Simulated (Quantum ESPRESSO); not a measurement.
## Monolayer H-MoTe2, strain -1 %: surface electronic structure

Aim: the bands that angle-resolved photoemission would see on monolayer H-MoTe2, strain -1 %, and the vacuum level. Spin–orbit coupling is left out of the bands unless a step names it.

Calculated with Quantum ESPRESSO 7.5; DFT, PBEsol, plane waves, ultrasoft GBRV pseudopotentials, scalar-relativistic.

Report form: the programs' logs are mostly left out.

## (1) Starting point

It takes space group P6_3/mmc (No. 194, hexagonal). Conventional cell: a = 3.518 Å, b = 3.518 Å, c = 13.974 Å, α = 90.00°, β = 90.00°, γ = 120.00°. Nearest to Te lie 3 Mo at 2.72 Å. Nearest to Mo lie 6 Te at 2.72 Å. Farther neighbours and most contacts between anions are not listed.

Structure file:

```cif
data_structure
_symmetry_space_group_name_H-M 'P6_3/mmc'
_symmetry_Int_Tables_number 194
_cell_length_a 3.5182
_cell_length_b 3.5182
_cell_length_c 13.9736
_cell_angle_alpha 90.000
_cell_angle_beta 90.000
_cell_angle_gamma 120.000
_cell_volume 149.79
loop_
_atom_site_label
_atom_site_type_symbol
_atom_site_symmetry_multiplicity
_atom_site_Wyckoff_symbol
_atom_site_fract_x
_atom_site_fract_y
_atom_site_fract_z
_atom_site_occupancy
Te1 Te 4 f 0.66667 0.33333 0.37900 1
Mo1 Mo 2 c 0.66667 0.33333 0.75000 1
```

## (2) Projected DOS and spectra

projwfc.x splits the states by atom and shell, which the spectra need, since each shell has its own cross section.

projwfc.in reads:

```
&projwfc
  prefix = 'pes'
  outdir = './tmp'
  filpdos = 'pes'
  ngauss = 0
  degauss = 0.00735
  DeltaE = 0.05
  Emin = -19.7
  Emax = 22.3
/
```

The run is started by

```
> OMP_NUM_THREADS=1 mpirun -n 4 projwfc.x -nk 4 -in projwfc.in > projwfc.out
```

Run time: 7.3 s. Hardware: 4 MPI ranks of Intel Xeon at 2.50GHz (Skylake/Cascade Lake), shared host.

Numbers from this step:

- zero of energy: valence-band maximum
- gap from the DOS mesh: 0.681 eV
- share of occupied states in no projected shell: 0.0066 of the occupied states in the window

The spectra weight each projected shell by its atomic cross section (Dirac–Hartree–Slater) and angular factor, for linear light with the analyser at 0° from the polarisation. Broadening, on top of any smearing of the DOS itself: a Gaussian of 0.3 eV and a Lorentzian of 0.2 eV plus 0.03 times the binding energy (full widths). Curves are cut 10 eV under the photon energy, above any shell that the free atom's threshold puts out of reach, or at the lower edge of the window: 11.2 eV at 21.2 eV, 14.8 eV at 40.8 eV, 14.8 eV at 1486.7 eV, 14.8 eV at 8047.8 eV and 14.8 eV at 9251.7 eV. Dipole terms alone, which is rough above 3 keV; no background, satellites or final-state effects.

How the area divides among the shells (%):

| shell | 21.2 eV | 40.8 eV | 1486.7 eV | 8047.8 eV | 9251.7 eV |
| --- | --- | --- | --- | --- | --- |
| Mo 4d | 53.1 | 84.0 | 31.5 | 3.6 | 2.8 |
| Te 5s | 0.2 | 2.3 | 25.3 | 51.1 | 53.8 |
| Mo 5s | 0.0 | 0.2 | 1.0 | 1.9 | 1.9 |
| Te 5p | 46.4 | 13.4 | 41.3 | 42.8 | 40.9 |

## (3) Relaxing the atoms

System of this step: Te2Mo. The cell holds 3 atoms: 2 Te and 1 Mo. Its edges and angles: a = 3.483 Å, b = 3.483 Å, c = 18.605 Å, α = 90.0°, β = 90.0°, γ = 120.0°. It derives from Te2Mo. How the cell was made: sheets cut from a layered crystal; 1 sheet; biaxial strain (%): -1. Regions: L1, 1 atom (1 Te); L2, 1 atom (1 Mo); L3, 1 atom (1 Te). Vacuum lies along c.

Levels and vacuum steps follow bond lengths, so the atoms are relaxed first. A dispersion term is on.

relax.in reads:

```
&control
  calculation = 'relax'
  prefix = 'pes'
  outdir = './tmp'
  pseudo_dir = './pp'
  tprnfor = .true.
  nstep = 45
  forc_conv_thr = 0.00117
/
&system
  ibrav = 0
  nat = 3
  ntyp = 2
  ecutwfc = 40.0
  ecutrho = 200.0
  occupations = 'smearing'
  nbnd = 21
  smearing = 'fd'
  degauss = 0.00147
  vdw_corr = 'dft-d3'
  dftd3_version = 4
/
&electrons
  conv_thr = 1.8e-08
  mixing_beta = 0.3
  electron_maxstep = 120
  mixing_mode = 'local-TF'
/
&ions
/
ATOMIC_SPECIES
Te 127.6000 te_pbesol_v1.uspp.F.UPF
Mo 95.9500 mo_pbesol_v1.uspp.F.UPF
CELL_PARAMETERS angstrom
 3.483018000 0.000000000 0.000000000
 -1.741509000 3.016382070 0.000000000
 0.000000000 0.000000000 18.605188800
ATOMIC_POSITIONS crystal
Te 0.666666667 0.333333333 0.596886649
Mo 0.333333333 0.666666667 0.500000000
Te 0.666666667 0.333333333 0.403113351
K_POINTS automatic
6 6 1 0 0 0
```

The run is started by

```
> OMP_NUM_THREADS=1 mpirun -n 4 pw.x -nk 4 -in relax.in > relax.out
```

Wall time 1.8 min (4 MPI ranks).

Step by step:

| step | energy less that of the first step (eV) | largest force (eV/Å) |
| --- | --- | --- |
| 1 | 0.0000 | 0.1034 |
| 2 | -0.0004 | 0.0713 |
| 3 | -0.0006 | 0.0372 |
| 4 | -0.0007 | 0.0002 |

Final coordinates:

```
CELL_PARAMETERS angstrom
3.48302 0.00000 0.00000
-1.74151 3.01638 0.00000
0.00000 0.00000 18.60519
ATOMIC_POSITIONS crystal
Te 0.66667 0.33333 0.59726
Mo 0.33333 0.66667 0.50000
Te 0.66667 0.33333 0.40274
```

A gap read on the k-mesh alone can miss the band edges.

This step gave:

| Property | Result |
| --- | --- |
| free energy | -2616.8396 eV |
| Fermi energy | 1.301 eV |
| gap on the k-mesh | 1.219 eV |

The relaxation ends 0.2 meV an atom lower, with a largest force of 1.7e-4 eV/Å.

## (4) Self-consistent run

The self-consistent run comes first.

scf.in reads:

```
&control
  calculation = 'scf'
  prefix = 'pes'
  outdir = './tmp'
  pseudo_dir = './pp'
  tprnfor = .true.
/
&system
  ibrav = 0
  nat = 3
  ntyp = 2
  ecutwfc = 40.0
  ecutrho = 200.0
  occupations = 'smearing'
  nbnd = 21
  smearing = 'fd'
  degauss = 0.00147
/
&electrons
  conv_thr = 1.8e-08
  mixing_beta = 0.3
  electron_maxstep = 120
  mixing_mode = 'local-TF'
/
ATOMIC_SPECIES
Te 127.6000 te_pbesol_v1.uspp.F.UPF
Mo 95.9500 mo_pbesol_v1.uspp.F.UPF
CELL_PARAMETERS angstrom
 3.483017930 0.000000000 0.000000000
 -1.741508960 3.016380600 0.000000000
 0.000000000 0.000000000 18.605188100
ATOMIC_POSITIONS crystal
Te 0.666666670 0.333333330 0.597263570
Mo 0.333333330 0.666666670 0.500000000
Te 0.666666670 0.333333330 0.402736430
K_POINTS automatic
12 12 1 0 0 0
```

The run is started by

```
> OMP_NUM_THREADS=1 mpirun -n 4 pw.x -nk 4 -in scf.in > scf.out
```

Wall time 79 s (4 MPI ranks); 4.4 min of CPU time.

This step gave:

```yaml
free_energy: -2615.8042 eV
gap_on_the_k_mesh: 1.221 eV
```

## (5) Planar potential and vacuum level

pp.x writes the bare plus Hartree potential and average.x takes its planar mean, whose flat part in the vacuum is the vacuum level.

pp.in reads:

```
&inputpp
  prefix = 'pes'
  outdir = './tmp'
  filplot = 'v.dat'
  plot_num = 11
/
```

average.in reads:

```
1
v.dat
1.0
400
3
3.779
```

The run is started by

```
> OMP_NUM_THREADS=1 pp.x -in pp.in > pp.out
> OMP_NUM_THREADS=1 average.x < average.in > average.out
```

It took 6.6 s on 1 MPI rank.

Numbers from this step:

* ionisation potential, upper face: 4.883 eV
* upper vacuum level less the lowest empty level (Kohn–Sham affinity): 3.682 eV
* ionisation potential, lower face: 4.883 eV
* gap on the path: 1.201 eV

From the valence-band maximum. Table of planar mean, electrostatic potential by z:

z (Å), planar mean, electrostatic potential (eV) and a bar from the least value:
```
        0        4.9 #################
        1        4.9 #################
        2        4.9 #################
        3        4.9 #################
        4        4.9 #################
        5        4.8 #################
        6        3.8 ################
        7       10.9 ######################
        8        9.5 #####################
        9      -16.7 
       10       -5.9 ########
       11       21.6 ##############################
       12        0.9 ##############
       13        4.5 #################
       14        4.9 #################
       15        4.9 #################
       16        4.9 #################
       17        4.9 #################
       18        4.9 #################
```

## (6) Bands by layer

The bands are solved at chosen points on the fixed potential, and their plane-wave coefficients give each state's share by layer.

bands.in reads:

```
&control
  calculation = 'bands'
  prefix = 'pes'
  outdir = './tmp'
  pseudo_dir = './pp'
  verbosity = 'high'
/
&system
  ibrav = 0
  nat = 3
  ntyp = 2
  ecutwfc = 40.0
  ecutrho = 200.0
  occupations = 'smearing'
  nbnd = 21
  smearing = 'fd'
  degauss = 0.00147
/
&electrons
  conv_thr = 1.8e-08
  mixing_beta = 0.3
  electron_maxstep = 120
  mixing_mode = 'local-TF'
  diago_full_acc = .true.
/
ATOMIC_SPECIES
Te 127.6000 te_pbesol_v1.uspp.F.UPF
Mo 95.9500 mo_pbesol_v1.uspp.F.UPF
CELL_PARAMETERS angstrom
 3.483017930 0.000000000 0.000000000
 -1.741508960 3.016380600 0.000000000
 0.000000000 0.000000000 18.605188100
ATOMIC_POSITIONS crystal
Te 0.666666670 0.333333330 0.597263570
Mo 0.333333330 0.666666670 0.500000000
Te 0.666666670 0.333333330 0.402736430
K_POINTS crystal
48
 0.33333333 0.33333333 0.00000000 1
 0.31666667 0.31666667 0.00000000 1
 0.30000000 0.30000000 0.00000000 1
 0.28333333 0.28333333 0.00000000 1
 0.26666667 0.26666667 0.00000000 1
 0.25000000 0.25000000 0.00000000 1
 ! [... 40 more points ...]
 0.36666667 0.26666667 0.00000000 1
 0.35000000 0.30000000 0.00000000 1
```

The run is started by

```
> OMP_NUM_THREADS=1 mpirun -n 4 pw.x -nk 4 -in bands.in > bands.out
```

Elapsed: 59 s, on 4 MPI ranks; 3.8 min of CPU time.

A(k,E), total over k along the path and E. Zero: valence-band maximum.

Ten even steps from '_' (0.02 eV⁻¹) to '@' (4.79 eV⁻¹), each cell a mean:
```
..::::::..____....::--==++==--::......::::::==++--------::..
______..::::::::::--++%%@@@@++--::::......::--==++--..______
..______________..--**==--==**==::..__..::::......::..__....
::::::........::==++--______::++==++==::..________..----::::
::--==++++++++++==..__________..--::::--------------------::
--------------::__________________::::------::::::::::------
..________..______________________________________________..
..______________________________________________________....
::::::::::......................________..::----::::::::::::
______....--==++++++**######****++======--::----::__________
______::::::::--==++==------==++****++==--::....::::________
::::::....::::..----++######++::..::--==----------====::::::
..____..::..::----++==::..::--++--..__..::--------::::......
----==++------====..__________..--==..__________..::--====--
--==++========::__________________::==::::::::::::::--------
--::....--::..______________________..==--......______..::--
--::::--::::::::..______________..::::::::::..______......--
====--::..______..::::......::::::..__..::..::::::::--======
______________________..::....____________::::::::::::..____
____________________________________________......__________
____________________________________________________________
____________________________________________________________
```
Columns: k along the path (Å⁻¹) from 0 to 2.85; rows upwards: E (eV) from -7.15 to 4.16.

A(k,E), top over k along the path and E. Zero: valence-band maximum.

Ten even steps from '_' (0.01 eV⁻¹) to '@' (1.68 eV⁻¹), each cell a mean:
```
__......________....::------::..........::::----::::::....__
________..::::::::--++%%@@%%++--::::........::--==::..______
________________..--++==--==**--::____........__..::________
__....________..--==::______::==--==--..____________::....__
::::::::::::----==..__________..--::::::..............::::::
____........::::__________________..::......________________
____________________________________________________________
____________________________________________________________
______....______________________________..::::::::......____
________..::----------------------::::::..........__________
______..::::::::::::..........::--==--::....____....________
::::::..............::------::..__..::----::::::::----::::::
______..::....::..::::......::::..____..............::..____
------==::::::--::______________::::______________..::==----
--====--------..__________________..--::............::------
::::....::::..______________________..--::..____________::::
--::::::::......__________________......::::..______......--
--==--::..______......______......______::..::::::::::--==--
______________________......______________..::..::::::..____
______________________________________________....__________
____________________________________________________________
____________________________________________________________
```
Columns: k along the path (Å⁻¹) from 0 to 2.85; rows upwards: E (eV) from -7.15 to 4.16.

A(k,E), middle over k along the path and E. Zero: valence-band maximum.

Values in eV⁻¹, 12 rows by 16 columns, each cell a mean:
```
0.18 0.24 0.22 0.19 0.15 0.17 0.32 0.24 0.14 0.16 0.18 0.28 0.55 0.45 0.28 0.18
0.48 0.20 0.12 0.11 0.24 0.39 0.18 0.30 0.35 0.25 0.25 0.22 0.17 0.26 0.34 0.49
0.49 0.98 0.88 0.70 0.49 0.09 0.02 0.03 0.27 0.50 0.62 0.85 0.98 1.00 0.86 0.47
0.46 0.23 0.31 0.25 0.06 0.03 0.03 0.03 0.04 0.11 0.17 0.16 0.18 0.17 0.25 0.46
0.58 0.51 0.40 0.24 0.14 0.17 0.19 0.18 0.14 0.10 0.17 0.22 0.19 0.33 0.50 0.58
0.08 0.13 0.22 0.46 0.73 0.85 0.93 0.88 0.89 0.82 0.65 0.44 0.35 0.20 0.09 0.07
0.18 0.13 0.18 0.24 0.41 0.84 0.95 0.92 0.54 0.26 0.30 0.31 0.30 0.26 0.21 0.18
0.33 0.43 0.37 0.39 0.39 0.10 0.06 0.07 0.25 0.35 0.11 0.15 0.21 0.30 0.34 0.32
0.16 0.13 0.25 0.32 0.09 0.04 0.03 0.03 0.05 0.21 0.36 0.26 0.23 0.20 0.17 0.17
0.18 0.19 0.17 0.14 0.30 0.31 0.27 0.29 0.32 0.24 0.19 0.13 0.07 0.08 0.15 0.17
0.02 0.02 0.02 0.01 0.02 0.05 0.10 0.07 0.03 0.02 0.02 0.06 0.10 0.09 0.04 0.02
0.01 0.01 0.01 0.01 0.01 0.01 0.01 0.01 0.01 0.01 0.01 0.01 0.01 0.01 0.01 0.01
```
Columns: k along the path (Å⁻¹) from 0 to 2.85; rows upwards: E (eV) from -7.15 to 4.16.

Peaks of A(k,E) at the labelled points: for each region the eleven nearest the zero at most, each over 6 % of that point's highest, and the highest may be left out; weight and spread sum the levels within three half widths or 0.3 eV, so near peaks share levels. Peaks of the spectral function, the first 40 of 73 rows:

| point | weight on | E (eV) | A (1/eV) | weight near the peak | rms spread of levels (eV) |
| --- | --- | --- | --- | --- | --- |
| K | total | -4.65 | 3.502 | 2 | 0.078 |
| K | total | -4.01 | 2.468 | 1 | 0 |
| K | total | -3.07 | 3.422 | 2 | 0.081 |
| K | total | -1.83 | 2.236 | 1 | 0 |
| K | total | 0.01 | 2.208 | 1 | 0 |
| K | total | 1.23 | 2.362 | 1 | 0 |
| K | total | 1.75 | 2.381 | 1 | 0 |
| K | total | 2.65 | 2.244 | 1 | 0 |
| K | top | -4.63 | 1.07 | 0.604 | 0.078 |
| K | top | -4.01 | 0.76 | 0.307 | 0 |
| K | top | -3.11 | 1.176 | 0.661 | 0.079 |
| K | top | -1.83 | 0.615 | 0.276 | 0 |
| K | top | 0.01 | 0.243 | 0.107 | 0 |
| K | top | 1.25 | 0.157 | 0.047 | 0 |
| K | top | 1.75 | 0.597 | 0.27 | 0 |
| K | top | 2.65 | 0.31 | 0.133 | 0 |
| K | middle | -4.71 | 0.343 | 0.179 | 0.073 |
| K | middle | -4.01 | 0.335 | 0.139 | 0 |
| K | middle | -2.97 | 0.745 | 0.351 | 0.035 |
| K | middle | -1.83 | 0.4 | 0.174 | 0 |
| K | middle | 0.01 | 1.42 | 0.655 | 0 |
| K | middle | 1.23 | 1.308 | 0.579 | 0 |
| K | middle | 1.75 | 0.698 | 0.263 | 0 |
| K | middle | 2.65 | 1.205 | 0.549 | 0 |
| Γ | total | -5.19 | 2.144 | 1 | 0 |
| Γ | total | -1.89 | 3.198 | 3 | 0.139 |
| Γ | total | -1.65 | 4.878 | 3 | 0.139 |
| Γ | total | -0.83 | 5.097 | 3 | 0.107 |
| Γ | total | 3.27 | 5.421 | 4 | 0.139 |
| Γ | total | 3.53 | 5.617 | 5 | 0.24 |
| Γ | total | 3.89 | 3.197 | 3 | 0.176 |
| Γ | top | -5.19 | 0.474 | 0.221 | 0 |
| Γ | top | -1.93 | 0.786 | 0.494 | 0.14 |
| Γ | top | -1.67 | 0.538 | 0.494 | 0.14 |
| Γ | top | -0.81 | 0.695 | 0.448 | 0.112 |
| Γ | top | 3.27 | 1.893 | 1.44 | 0.139 |
| Γ | top | 3.53 | 1.999 | 1.645 | 0.213 |
| Γ | middle | -5.19 | 0.808 | 0.377 | 0 |
| Γ | middle | -1.63 | 2.626 | 1.259 | 0.062 |
| Γ | middle | -0.83 | 1.61 | 0.892 | 0.102 |

States with weight above 0.08 nearest the zero at K of the zone, within the window kept, -5.7 to 4.2 eV (levels that the program groups as degenerate share a row):

| E (eV) | weight, total | weight, top | weight, middle |
| --- | --- | --- | --- |
| -4.74 | 1.00 | 0.28 | 0.12 |
| -4.59 | 1.00 | 0.33 | 0.06 |
| -4.01 | 1.00 | 0.31 | 0.14 |
| -3.14 | 1.00 | 0.41 | 0.02 |
| -2.98 | 1.00 | 0.25 | 0.33 |
| -1.83 | 1.00 | 0.28 | 0.17 |
| 0.00 | 1.00 | 0.11 | 0.66 |
| 1.22 | 1.00 | 0.05 | 0.58 |
| 1.75 | 1.00 | 0.27 | 0.26 |
| 2.66 | 1.00 | 0.13 | 0.55 |

States with weight above 0.08 nearest the zero at Γ of the zone, within the window kept, -5.7 to 4.2 eV (levels that the program groups as degenerate share a row):

| E (eV) | weight, total | weight, top | weight, middle |
| --- | --- | --- | --- |
| -5.19 | 1.00 | 0.22 | 0.38 |
| -1.94 | 1.00 | 0.33 | 0.06 |
| -1.64 | 2.00 | 0.17 | 1.20 |
| -0.83 | 2.00 | 0.25 | 0.64 |
| -0.61 | 1.00 | 0.20 | 0.25 |
| 3.26 | 2.00 | 0.70 | 0.19 |
| 3.54 | 2.00 | 0.74 | 0.30 |
| 3.91 | 1.00 | 0.20 | 0.01 |

States with weight above 0.08 nearest the zero at M of the zone, within the window kept, -5.7 to 4.2 eV (levels that the program groups as degenerate share a row):

| E (eV) | weight, total | weight, top | weight, middle |
| --- | --- | --- | --- |
| -3.44 | 1.00 | 0.22 | 0.39 |
| -2.32 | 1.00 | 0.20 | 0.22 |
| -1.76 | 1.00 | 0.30 | 0.14 |
| -0.81 | 1.00 | 0.17 | 0.38 |
| -0.20 | 1.00 | 0.33 | 0.12 |
| 1.56 | 1.00 | 0.06 | 0.74 |
| 1.80 | 1.00 | 0.13 | 0.49 |
| 3.29 | 1.00 | 0.24 | 0.20 |
| 3.77 | 1.00 | 0.33 | 0.20 |
| 3.93 | 1.00 | 0.23 | 0.35 |

## (7) Summary of results

```json
{"ionisation potential": "4.88 eV", "electron affinity (Kohn–Sham)": "3.68 eV"}
```

In words: The valence top of monolayer H-MoTe2, strain -1 % lies 4.88 eV below the vacuum and the lowest empty level 3.68 eV. The gap on the path is nearly direct (the least direct gap, at K, is within 0.03 eV). The scalar-relativistic gap is 0.54 eV wider than in the crystal as given, the usual direction, since the bands that disperse along the stacking narrow in few sheets; relaxation of the sheet may add to it. The strain counts from the parent's lattice, not from this functional's own. Where the k-mesh misses a band edge that the path finds, ionisation potential and affinity are moved to the path's edges (step: bands potential). Spin–orbit coupling is left out, which matters for the heavy atoms here. The affinity uses the Kohn–Sham gap, which is too small, so the true affinity is lower and the true ionisation potential usually higher.

[Logs are printed without paths, hosts, clocks, repeated set-up lines and the standing remarks that a program may print on its own settings, such as how far it seeks lower states.]

[Hosts, paths, dates, database ids (printed as entryN), source tags and the programs' standing remarks are cut or masked in the printed files.]

[Maps of the electrostatic potential energy from the unnamed code leave out the sawtooth potential of an applied field or a dipole correction, so their vacuum need not be flat; work functions include it.]
